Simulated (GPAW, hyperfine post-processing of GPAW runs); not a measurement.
# Reading the 1H spectrum of Mn(OH)2

Calculated values: DFT, revPBE+U, plane-wave PAW, GPAW setups, collinear spin, scalar-relativistic (GPAW), contact and point-dipole shifts scaled to 340 K with Θ = 0 K (a pure Curie law); spin-only moments, above the ordering temperature.

```xyz
10
Lattice="-5.7411 3.3172 0.0000 -2.8706 -1.6586 0.0000 -0.0087 0.0000 4.6265" Properties=species:S:1:pos:R:3 pbc="T T T"
Mn   -0.5003    0.0000    0.1030
Mn   -3.3708    1.6586    0.1030
O    -4.3391    0.0000    3.6560
O    -7.2096    1.6586    3.6560
O    -2.4177    0.0000    1.1745
O    -5.2883    1.6586    1.1745
H    -4.3434    0.0000    2.6886
H    -7.2139    1.6586    2.6886
H    -2.4228    0.0000    2.1416
H    -5.2934    1.6586    2.1416
```

1H MAS at 2.35 T (100.1 MHz), 40 kHz, 340 K; contact and dipolar shift alone, no orbital or quadrupolar part; lines under 1.5 % of the strongest are left out. NMR lines, with heights relative to the strongest:

| position (ppm) | intensity |
| --- | --- |
| -977.0 | 5.2 |
| -577.2 | 26 |
| -177.5 | 89 |
| 222.3 | 100 |
| 622.1 | 58 |
| 1021.9 | 22 |
| 1421.6 | 35 |
| 1821.4 | 41 |
| 2221.2 | 18 |
| 2620.9 | 40 |
| 3020.7 | 28 |
| 3420.5 | 18 |
| 3820.3 | 7.6 |
| 4220.0 | 2.7 |

**Question.** Which lines are isotropic ones rather than spinning sidebands, and which H atoms give them?

Sidebands are spaced by 400 ppm (the spinning rate over the resonance of 100.1 MHz). An isotropic line need not be the tallest: it is the area-weighted centre of its own family of sidebands, and the one that stays put when the rate is changed. Isotropic shifts: 1022 ppm for atom 7 and the 3 atoms equivalent to it (3 Mn through links of 119° (3)), reduced anisotropy 2806 ppm.

The run (GPAW, SCF, revPBE+U, spin-polarised, MnH2O2, 10 atoms, k-mesh 4×7×4, cutoff 500 eV) took 1.7 min on 4 MPI ranks of Arm Neoverse V1, shared host.

[Logs are printed without paths, hosts, clocks, repeated set-up lines and the standing remarks that a program may print on its own settings, such as how far it seeks lower states.]

[Hosts, paths, dates, database ids (printed as entryN), source tags and the programs' standing remarks are cut or masked in the printed files.]
